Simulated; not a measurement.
# Gaps and forces of glassy CaAl2SiO6 (160 atoms) up the ladder of functionals

Wanted: a ladder of functionals for glassy CaAl2SiO6 (160 atoms) at one geometry.

Main program and level: unnamed code; Kohn-Sham DFT, PBE, PAW (set soft_2), plane waves.

**What experiment says.** A Ca0.33Al0.67Si0.33O2 glass plate was measured by high-energy x-ray diffraction at 20 K and the Si-O distance was fitted in the PDF (“Polyhedral units and network connectivity in calcium aluminosilicate glasses from high-energy x-ray diffraction”, 2000, arxiv:cond-mat/0007490): nearest Si–O distance 1.6 Å; nearest Al–O distance 1.75 Å; number of O about Al 3.95; nearest Ca–O distance 2.34 Å; number of O about Ca 5.3.

### Step 1. The structure

The cell holds 160 atoms: 32 Al, 16 Ca, 96 O and 16 Si. Cell: a = 12.599 Å, b = 12.599 Å, c = 12.599 Å, α = 90.0°, β = 90.0°, γ = 90.0°. 160 atoms (32 Al, 16 Ca, 96 O, 16 Si) placed at random at 2.9 g/cm³, melted at 4500 K for 20 ps at fixed volume with the Morse and Coulomb pair potential with partial charges (Pedone, Malavasi, Menziani, Cormack and Segre, J. Phys. Chem. B 110, 11780 (2006)). Quenched from 4500 K to 300 K at 20 K/ps and fixed volume, held 5 ps.

Before any run, some limits are plain. The quench rate of 20 K/ps is many orders above laboratory rates, so the cell is likely richer in defects and strain than a real sample. The network of bonds at the start is that of the classical potential that made the cell, and needn't be the one that DFT or experiment would give. Only the Γ point is sampled, in a cell whose shortest periodic width is 13 Å.

### Step 2. Plane-wave single point

This run is the reference for what follows, at a cutoff of 420 eV.

Input file input.yaml:

```yaml
crystal:
  lattice:
    - [12.5986, 0.0, 0.0]
    - [0.0, 12.5986, 0.0]
    - [0.0, 0.0, 12.5986]
  atoms:
    - { symbol: Al, position: [0.78385, 0.82443, 0.82247] }
    - { symbol: Al, position: [0.31551, 0.63503, 0.79234] }
    - { symbol: Al, position: [0.88939, 0.13568, 0.24024] }
    - { symbol: Al, position: [0.41823, 0.24451, 0.2419] }
    - { symbol: Al, position: [0.86191, 0.1382, 0.76397] }
    - { symbol: Al, position: [0.17794, 0.78415, 0.67079] }
    - { symbol: Al, position: [0.28415, 0.37545, 0.44509] }
    - { symbol: Al, position: [0.16421, 0.42197, 0.1446] }
    - { symbol: Al, position: [0.82584, 0.55921, 0.46712] }
    - { symbol: Al, position: [0.55435, 0.14155, 0.40306] }
    - { symbol: Al, position: [0.00448, 0.57289, 0.06673] }
    - { symbol: Al, position: [0.09951, 0.71388, 0.2681] }
    - { symbol: Al, position: [0.42658, 0.13386, 0.77771] }
    - { symbol: Al, position: [0.19913, 0.23394, 0.83714] }
    - { symbol: Al, position: [0.19903, 0.15899, 0.06928] }
    - { symbol: Al, position: [0.48434, 0.96298, 0.59903] }
    - { symbol: Al, position: [0.90087, 0.86888, 0.23483] }
    - { symbol: Al, position: [0.59305, 0.1525, 0.92118] }
    - { symbol: Al, position: [0.62767, 0.18734, 0.63013] }
    - { symbol: Al, position: [0.38359, 0.27416, 0.9816] }
    - { symbol: Al, position: [0.23828, 0.04092, 0.71729] }
    - { symbol: Al, position: [0.53574, 0.77118, 0.43612] }
    - { symbol: Al, position: [0.78334, 0.19131, 0.45819] }
    - { symbol: Al, position: [0.13406, 0.21064, 0.27753] }
    - { symbol: Al, position: [0.71607, 0.74644, 0.61316] }
    - { symbol: Al, position: [0.65266, 0.98913, 0.72629] }
    - { symbol: Al, position: [0.58847, 0.89561, 0.95139] }
    - { symbol: Al, position: [0.30379, 0.61547, 0.06304] }
    - { symbol: Al, position: [0.36361, 0.17157, 0.58675] }
    - { symbol: Al, position: [0.76449, 0.52646, 0.11078] }
    - { symbol: Al, position: [0.68474, 0.57586, 0.83721] }
    - { symbol: Al, position: [0.32475, 0.8503, 0.45961] }
    [... 122 atom lines left out ...]
    - { symbol: Si, position: [0.34489, 0.98578, 0.96392] }
    - { symbol: Si, position: [0.03932, 0.39627, 0.917] }
    - { symbol: Si, position: [0.92673, 0.02198, 0.55256] }
    - { symbol: Si, position: [0.29355, 0.02354, 0.26859] }
    - { symbol: Si, position: [0.67554, 0.43838, 0.62677] }
    - { symbol: Si, position: [0.96728, 0.80058, 0.98874] }
kpoints:
  mp_grid: { grid: [1, 1, 1] }
hamiltonian:
  xc: pbe
scf:
  occupations: { method: fermi_dirac, width: 0.025 }
output:
  forces: true
  stress: true
  populations: true
  dos:
    method: { smearing: { sigma: 0.08 } }
    de: 0.1
    projected: { site_lists: { Al: [Al], Ca: [Ca], O: [O], Si: [Si] } }
  eigenvalues: true
  write_density: true
  write_potential: true
  volumetric_format: npy
```

Started as:

```bash
$ dft run input.yaml --threads 6 --pin off --max-ram 102400MiB --backend cuda --events-out ev --progress --plain --runs-dir out
```

Numbers of over 12 decimals in the logs are rounded to 6 here.

Output:

```text
Engine: dft, x86_64-unknown-linux-gnu
Pseudopotentials: kind: paw
Pseudopotential: Al, paw, valence charge 3, recommended cutoff 420 eV (normal), Al.paw
Pseudopotential: Ca, paw, valence charge 10, recommended cutoff 420 eV (normal), Ca.paw
Pseudopotential: O, paw, valence charge 6, recommended cutoff 420 eV (normal), O.paw
Pseudopotential: Si, paw, valence charge 4, recommended cutoff 420 eV (normal), Si.paw
[... 5 lines on functional and potentials left out ...]
device memory: the entry about to start is reckoned to put 5.8 GiB on a device that reports 78.6 GiB free
GPU FFT provider: cuFFT
GPU libraries: cuBLAS 13.8.2, cuFFT 12.4.0, cuSOLVER 12.3.4
Crystal: 160 atoms, lattice volume = 1999.709 Å³
Basis set: ecut = 420 eV, 39127 PW (Γ), exchange–correlation on 180×180×180 points (8 copies of the dense FFT grid, shifted against one another)
Bands: 608, of which v1, the nominal top of the filled ones, is band 448 counted from 1 (447 counted from 0)
Symmetry: 1 space group operations
Space group: P1 (ITA 1), of the structure as read, at distance tolerance 1.3e-4 Å
k-points: 1
[... 9 lines on functional and potentials left out ...]
Initial density: superposition of atomic densities (neutral atoms: chi_scale 0, normalization atom), corrected by the library's trained network
Initial wavefunctions: pseudopotential atomic-orbital guess
GPU buffer pool allocated for 729000 grid points (all kernels)
GPU transforms: local potential and band sums: pruned to the plane-wave sphere, on 90×90×90
Functional: x = pbe(κ = 0.804, μ = 0.219515), c = pbe(β = 0.066725)
SCF iter   1: F=—  HF=-111127.621608 eV  |F-HF|=—  |Δ(HF+E_count)|=         —  Δρ=2.10e-3  dr2=1.21e-1  ethr=1.77e-3  ⟨swp⟩=7.0  Hψ=2894  notcnv=0  defer=115
preconditioner: auto → Resta (q_TF=auto, 2.387 Å⁻¹)  ε∞=3.5  [insulator: Δε(μ)=3.210 eV  Ē_g=15.466 eV  σ=0.025 eV  W_gap=1.00  n_scr=460 (ndim 8)  ℏωp=24.4 eV  f_vac=0.064  D(μ)=0.00/eV (n_scr^D=0)  ε∞_Penn≈3.5]
SCF iter   2: F=—  HF=-111127.621493 eV  |F-HF|=—  |Δ(HF+E_count)|=   1.15e-4  Δρ=1.17e-3  dr2=3.04e-2  ethr=1.35e-5  ⟨swp⟩=2.0  Hψ=1141  notcnv=0  defer=151
SCF iter   3: F=—  HF=-111127.627013 eV  |F-HF|=—  |Δ(HF+E_count)|=   5.52e-3  Δρ=5.34e-4  dr2=8.78e-3  ethr=3.39e-6  ⟨swp⟩=2.0  Hψ=803  notcnv=0  defer=151
SCF iter   4: F=—  HF=-111127.628490 eV  |F-HF|=—  |Δ(HF+E_count)|=   1.48e-3  Δρ=1.72e-4  dr2=6.87e-4  ethr=9.80e-7  ⟨swp⟩=2.0  Hψ=756  notcnv=0  defer=151
SCF iter   5: F=—  HF=-111127.625968 eV  |F-HF|=—  |Δ(HF+E_count)|=   2.52e-3  Δρ=1.08e-4  dr2=2.13e-4  ethr=7.67e-8  ⟨swp⟩=2.0  Hψ=758  notcnv=0  defer=151
SCF iter   6: F=—  HF=-111127.625972 eV  |F-HF|=—  |Δ(HF+E_count)|=   3.70e-6  Δρ=3.78e-5  dr2=2.82e-5  ethr=2.38e-8  ⟨swp⟩=2.0  Hψ=758  notcnv=0  defer=151
SCF iter   7: F=—  HF=-111127.628462 eV  |F-HF|=—  |Δ(HF+E_count)|=   2.49e-3  Δρ=1.46e-5  dr2=4.13e-6  ethr=3.14e-9  ⟨swp⟩=2.0  Hψ=1056  notcnv=0  defer=151
SCF iter   8: F=—  HF=-111127.628465 eV  |F-HF|=—  |Δ(HF+E_count)|=   2.19e-6  Δρ=7.84e-6  dr2=1.17e-6  ethr=4.61e-10  ⟨swp⟩=2.0  Hψ=794  notcnv=0  defer=151
SCF iter   9: F=—  HF=-111127.628465 eV  |F-HF|=—  |Δ(HF+E_count)|=   5.80e-7  Δρ=2.38e-6  dr2=1.19e-7  ethr=1.31e-10  ⟨swp⟩=2.0  Hψ=765  notcnv=0  defer=151
SCF iter  10: F=-111127.628465 eV  HF=-111127.628465 eV  |F-HF|=6.72e-9  |Δ(HF+E_count)|=   7.71e-8  Δρ=1.28e-6  dr2=3.02e-8  ethr=1.12e-11  ⟨swp⟩=24.0  Hψ=7434  notcnv=0
SCF 1 converged in 10 iterations: F = -111127.628465 eV  dr2 = 3.02e-8
  greatest PAW one-centre occupation: 0.995 electrons in one spin orbital (limit 2), on the Ca atom at site 46 (counted from 0), in its partial waves of l = 0
SCF converged after 10 iterations
Free energy (F): -111127.628465 eV
Harris-Foulkes:  -111127.628465 eV  (|F-HF|=6.72e-9)
Internal energy: -111127.628465 eV  (E = F + TS)
E sigma→0 (E₀):  -111127.628465 eV
Fermi energy:    6.997330 eV
--- Per-component energies (eV) ---
  E_band       = -3814.919285
  E_kinetic    = 23138.996729
  E_local      = -53853.269791  (includes V_loc(G=0)·N_el)
  E_nonlocal   = 6342.029654
  E_hartree    = 19440.582734
  E_xc         = -11559.498615
  E_vxc        = -13616.148494  (∫ρ·V_xc dr)
  E_paw        = -52150.174531  (= ΣΔE_a)
  E_vpaw       = -4707.935501  (= ΣTr[D̂ρ^β])
  E_aug_tail   = 0.242957  (compensation charges beyond the density's cutoff)
  E_ewald      = -42486.537603
  E_smearing   = -0.000000  (= −TS)
  E_closure    = -0.000000  (closes the sum)
  Σ components = -111127.628465   (vs F -111127.628465, Δ=0.00e0)
--- Forces (eV/Å), atoms counted from 1 ---
  atom   1  Al    -1.38173744    -0.28975886    -0.67380631
  atom   2  Al     0.20014297    -1.41798848     1.76764125
  atom   3  Al    -0.29521488    -0.48945729     1.57986931
  atom   4  Al    -2.79746777     0.22729701     0.92083840
  atom   5  Al    -0.04329140     1.09404311    -1.65950838
  atom   6  Al    -1.05335368     1.09927438     1.87590453
  atom   7  Al     1.36683744    -1.01382662    -3.46625003
  atom   8  Al     0.35007814     0.46329219     1.47473645
  atom   9  Al     0.59811647     1.25980478    -0.02443811
  atom  10  Al    -2.16706067    -1.02000529    -1.31974252
  atom  11  Al     0.85814128     0.36493446     0.82050289
  atom  12  Al    -0.48607840    -2.28336622    -1.36946797
  atom  13  Al     1.24993294    -1.48733848     1.88141661
  atom  14  Al     0.69129018    -1.02059417    -0.09893440
[...]
atom 159  Si    -1.16211581     0.76198604    -3.30999705
  atom 160  Si     0.46916804     1.49103577     0.96275150
  max |Σ_I F_I| component: 1.14e-4 eV/Å
--- Stress (GPa, compression-positive) ---
        7.776272       1.498780       1.891834
        1.498777       6.483031      -1.227036
        1.891826      -1.227028       2.308574
  P = ⅓ Tr σ = 5.5226 GPa (55.226 kbar)
--- Band table (eV) ---
  k-point 0: bands = ["-34.5217", "-34.3743", "-34.1505", "-34.1197", [... 592 levels ...], "14.3209", "14.3731", "14.3876", "14.4235", "14.4343", "14.4645", "14.5089", "14.5351", "14.5896", "14.5957", "14.6346", "14.6676"]
--- Löwdin populations: 160 sites ---
  site symbol       q [e]
     0     Al      1.7091
     1     Al      1.6907
     2     Al      1.7382
[...]
159     Si      2.2779
  spilling = 0.011976 (of n_electrons = 896.000000)
```

The job ended after 4.9 s (1 × NVIDIA H100 80GB HBM3 with 6 threads of AMD EPYC 7R13 (Zen 3), shared host; peak memory 1.3 GiB; 8.3 s of CPU time).

In the SCF lines HF is the Harris–Foulkes energy and dr2 the Hartree energy of the density residual, in eV; the loop may stop once dr2 is under the threshold and the program's other checks hold. Hψ counts applications of the Hamiltonian.

That memory is the host's; the program planned up to 5.8 GiB on the GPU.

Read from the output:

| Item | Value |
| --- | --- |
| free energy | -111127.6285 eV |
| free energy per atom | -694.5477 eV/atom |
| SCF cycles | 10 |
| pressure | 5.523 GPa |
| r.m.s. force component | 1.234 eV/Å |
| longest force | 5.445 eV/Å |
| Fermi energy | 6.997 eV |
| gap (highest filled to lowest empty level) | 3.131 eV |
| spilling of the projection | 0.01198 |

The r.m.s. force component of 1.2 eV/Å and the pressure of 5.5 GPa set the scale for the differences below.

### Step 3. Functional HSE06

HSE06 mixes in a quarter of exact exchange at short range, which counters self-interaction, at a higher cost.

This step: Kohn-Sham DFT, HSE06, PAW (set soft_2), plane waves.

Edit input.yaml of step 2 so:

```diff
@@ -10,3 +10,3 @@
 hamiltonian:
-  xc: pbe
+  xc: hse06
 scf:
@@ -22,4 +22 @@
   eigenvalues: true
-  write_density: true
-  write_potential: true
-  volumetric_format: npy
```

Output:

```text
Warning: output.stress: scf.convergence.dr2_threshold = 1e-7 eV (the SCF's general default) is looser than the 1.6e-9 eV advised for a printed stress (1e-10 eV for each atom of the cell: 160, of which 16 are counted). What an SCF threshold leaves in a stress goes as its square root, and in the free energy as the threshold itself, and one threshold admits the most on a small cell: [...]
Warning: output.stress: scf.exx.energy_threshold = 1e-6 eV is looser than the 1.6e-7 eV advised for a stress under a hybrid functional (1e-8 eV for each atom of the cell: 160, of which 16 are counted). Every SCF of the exchange loop can meet its threshold on dr2 while the loop round them stops early: [...]
[...]
GPU FFT provider: cuFFT
GPU libraries: cuBLAS 13.8.2, cuFFT 12.4.0, cuSOLVER 12.3.4
Crystal: 160 atoms, lattice volume = 1999.709 Å³
Basis set: ecut = 420 eV, 39127 PW (Γ), exchange–correlation on 180×180×180 points (8 copies of the dense FFT grid, shifted against one another)
Bands: 608, of which v1, the nominal top of the filled ones, is band 448 counted from 1 (447 counted from 0)
Symmetry: 1 space group operations
[...]
k-points: 1
[...]
GPU buffer pool allocated for 729000 grid points (all kernels)
[...]
SCF iter   1: F=—  HF=-111127.488724 eV  |F-HF|=—  |Δ(HF+E_count)|=         —  Δρ=2.16e-3  dr2=1.23e-1  ethr=1.77e-3  ⟨swp⟩=15.0  Hψ=4758  notcnv=0  reapply=1
[...]
SCF iter   4: F=—  HF=-111127.527241 eV  |F-HF|=—  |Δ(HF+E_count)|=   5.25e-3  Δρ=3.17e-4  dr2=1.47e-3  ethr=4.85e-7  ⟨swp⟩=6.0  Hψ=1449  notcnv=0  defer=12
SCF iter   5: F=-111127.527802 eV  HF=-111127.527747 eV  |F-HF|=5.52e-5  |Δ(HF+E_count)|=   5.05e-4  Δρ=9.69e-5  dr2=1.16e-4  ethr=1.64e-7  ⟨swp⟩=6.0  Hψ=1273  notcnv=0  defer=9
SCF 1 stopped early in 5 iterations: F = -111127.527802 eV  dr2 = 1.16e-4
[...]
GPU FFT provider: cuFFT
GPU libraries: cuBLAS 13.8.2, cuFFT 12.4.0, cuSOLVER 12.3.4
[...]
GPU buffer pool allocated for 729000 grid points (all kernels)
[...]
Exchange kernel: α = 0.2500, screened, ω = 0.2079 Å⁻¹, Wigner–Seitz truncation, v(0) = 993.5423 eV·Å³, q-mesh 1×1×1, nearest image of the exchange supercell L = 12.60 Å, pair-density grid 64×64×64, without the augmentation charges, whose exchange is taken in its separable form (sized by the pseudopotential files, [...]
Frozen-core exchange: fock
SCF iter   1: F=—  HF=-111152.721797 eV  |F-HF|=—  |Δ(HF+E_count)|=         —  Δρ=7.17e-3  dr2=1.17e0  ethr=1.29e-7  ⟨swp⟩=15.0  Hψ=4816  notcnv=0  reapply=1
[...]
SCF iter   6: F=—  HF=-111152.599109 eV  |F-HF|=—  |Δ(HF+E_count)|=   1.25e-3  Δρ=2.43e-4  dr2=1.29e-3  ethr=1.29e-7  ⟨swp⟩=5.0  Hψ=1555  notcnv=0
SCF iter   7: F=-111152.598773 eV  HF=-111152.598787 eV  |F-HF|=1.34e-5  |Δ(HF+E_count)|=   3.22e-4  Δρ=3.60e-5  dr2=2.42e-5  ethr=1.25e-7  ⟨swp⟩=4.0  Hψ=1172  notcnv=0
SCF 2 stopped early in 7 iterations: F = -111152.598773 eV  dr2 = 2.42e-5
  Residual-converged pass: ⟨swp⟩=4.0  Hψ=1803  notcnv=0  max |occ|·‖R‖ = 4.6e-6 eV (tolerance 6.7e-6 eV)  dr2=2.21e-5  dr2_onsite=1.38e-6  max |Δocc| = 0.0e0
[...]
hybrid outer 1: dexx = +3.366e-1 eV, tail = 3.55e-4 eV
GPU FFT provider: cuFFT
GPU libraries: cuBLAS 13.8.2, cuFFT 12.4.0, cuSOLVER 12.3.4
GPU buffer pool allocated for 729000 grid points (all kernels)
[...]
Frozen-core exchange: fock
SCF iter   1: F=—  HF=-111152.594460 eV  |F-HF|=—  |Δ(HF+E_count)|=         —  Δρ=3.04e-5  dr2=1.04e-5  ethr=1.98e-7  ⟨swp⟩=18.0  Hψ=2579  notcnv=0  reapply=1
[...]
SCF iter   5: F=-111152.594465 eV  HF=-111152.594465 eV  |F-HF|=3.06e-9  |Δ(HF+E_count)|=   3.26e-9  Δρ=7.11e-7  dr2=8.75e-9  ethr=5.51e-12 (applied; sched 2.97e-12)  ⟨swp⟩=6.0  Hψ=1308  notcnv=0  defer=17
SCF 3 converged in 5 iterations: F = -111152.594465 eV  dr2 = 8.75e-9
[...]
hybrid outer 2: dexx = +4.506e-6 eV, tail = 6.81e-8 eV, Δε = 2.50e-3 eV (about 3.61e-5 eV left of the loop's levels), ΔF = 4.49e-3 eV/Å (tail 2.99e-4)
hybrid SCF converged: 2 outer / 12 inner (+5 warm-up), last move |dexx| = 4.51e-6 eV, tail = 6.81e-8 eV
Stability not checked: this state was not tested for a lower state beside it, because the functional holds exact exchange (a hybrid, or Hartree-Fock), whose exchange loop this test does not read (fock_operator; see scf.lower_state_search)
Free energy (F): -111152.594465 eV
Frozen-core exchange: fock
[...]
Internal energy: -111152.594465 eV  (E = F + TS)
E sigma→0 (E₀):  -111152.594465 eV
Fermi energy:    6.627427 eV
[...]
Σ components = -111152.594465   (vs F -111152.594465, Δ=-1.46e-11)
--- Forces (eV/Å), atoms counted from 1 ---
  atom   1  Al    -1.52705782    -0.30199811    -0.74001342
  atom   2  Al     0.23309759    -1.41334070     1.69629104
  atom   3  Al    -0.11766745    -0.48848922     1.63563386
  atom   4  Al    -2.86134619     0.18294225     1.01862004
[...]
atom 160  Si     0.45931308     1.42577226     1.00381906
  max |Σ_I F_I| component: 2.22e-4 eV/Å
--- Stress (GPa, compression-positive) ---
        3.325440       1.485552       1.961720
        1.485549       1.910859      -1.331769
        1.961713      -1.331763      -2.347331
  P = ⅓ Tr σ = 0.9630 GPa (9.630 kbar)
--- Band table (eV) ---
[...]
--- Löwdin populations: 160 sites ---
  site symbol       q [e]
     0     Al      1.6541
     1     Al      1.6354
     2     Al      1.6834
[...]
159     Si      2.2168
  spilling = 0.011639 (of n_electrons = 896.000000)
```

It took 93 s on 1 × NVIDIA H100 80GB HBM3 with 6 threads; peak memory 6.9 GiB.

That memory is the host's; the program planned up to 7 GiB on the GPU.

The program notes that the exchange threshold is loose for the stress and the SCF threshold is loose for the stress.

Forces differ from the reference by 143 meV/Å r.m.s., 12 % of their size; the pressure by -4.6 GPa and the gap by +1.5 eV. It took 93 s and 17 cycles; the reference's time can't be set against it, since the two runs asked for unlike analyses.

The run gave:

- free energy: -111152.5945 eV
- free energy per atom: -694.7037 eV/atom
- SCF cycles: 17
- pressure: 0.963 GPa
- r.m.s. force component: 1.2 eV/Å
- longest force: 5.349 eV/Å
- Fermi energy: 6.627 eV
- gap (highest filled to lowest empty level): 4.674 eV
- spilling of the projection: 0.01164

Length of the force by element and coordination:

```tsv
element	coordination	atoms	mean length of the force (eV/Å)	spread	least	most
Al	all	32	2.04	0.727	0.569	3.96
Al	4	27	2.06	0.746	0.569	3.96
Al	5	2	1.35	0.428	0.922	1.78
Al	6	3	2.28	0.349	1.96	2.76
Ca	all	16	1.12	0.356	0.444	1.84
Ca	5	3	0.939	0.100	0.798	1.02
Ca	6	12	1.18	0.387	0.444	1.84
Ca	7	1	0.885	0	0.885	0.885
O	all	96	1.71	0.838	0.382	4.85
O	2	17	1.82	0.719	0.689	3.41
O	3	56	1.65	0.818	0.382	4.85
O	4	23	1.76	0.951	0.394	4.42
Si	all	16	2.99	1.32	0.718	5.35
```

Löwdin charges by element and coordination (they lack the spilled electrons, 0.065 e an atom on average):

```tsv
element	coordination	atoms	mean charge (e)	spread	least	most
Al	all	32	1.33	0.0499	1.24	1.43
Al	4	27	1.33	0.0527	1.24	1.43
Al	5	2	1.36	0.0314	1.33	1.39
Al	6	3	1.32	0.0121	1.30	1.33
Ca	all	16	1.81	0.0144	1.78	1.83
Ca	5	3	1.81	0.0062	1.81	1.82
Ca	6	12	1.81	0.016	1.78	1.83
Ca	7	1	1.82	0	1.82	1.82
O	all	96	-0.933	0.0818	-1.18	-0.818
O	2	17	-0.875	0.0276	-0.950	-0.818
O	3	56	-0.925	0.0717	-1.14	-0.823
O	4	23	-0.994	0.0923	-1.18	-0.847
Si	all	16	1.77	0.0247	1.73	1.81
```

States in the cell by windows of 1 eV, zero at the Fermi level; the larger projections on atomic orbitals stand beside the total:

```tsv
from (eV)	to (eV)	total	O p	Al p
-18	-13	0.0	0.0	0.0
-13	-12	3.3	2.3	0.0
-12	-11	10.7	7.4	0.2
-11	-10	16.5	11.9	0.5
-10	-9	35.6	27.4	1.3
-9	-8	50.4	39.7	3.0
-8	-7	65.5	53.7	4.9
-7	-6	90.2	78.6	4.7
-6	-5	97.7	89.1	3.2
-5	-4	107.8	101.4	2.0
-4	-3	76.2	72.5	1.0
-3	-2	22.1	21.1	0.4
-2	2	0.0	0.0	0.0
2	3	3.7	0.2	0.4
3	4	13.0	0.8	1.7
4	5	43.5	2.4	5.7
```

The curve was stored every 0.100 eV, coarse against its broadening of 0.08 eV, so these counts are rough.

Between -26 and -18 eV lie 288 more states.

The levels nearest the highest filled one (over half full), pooled over k-points and spins:

```tsv
level less the highest filled one (eV)	occupation
-0.326	2
-0.187	2
-0.158	2
-0.133	2
-0.069	2
0	2
4.67	0
5.32	0
5.61	0
5.91	0
5.96	0
6.15	0
```

(Continued in part 2 of 3.)

[Logs are printed without paths, hosts, clocks, repeated set-up lines and the standing remarks that a program may print on its own settings, such as how far it seeks lower states.]

[Hosts, paths, dates, database ids (printed as entryN), source tags and the programs' standing remarks are cut or masked in the printed files.]
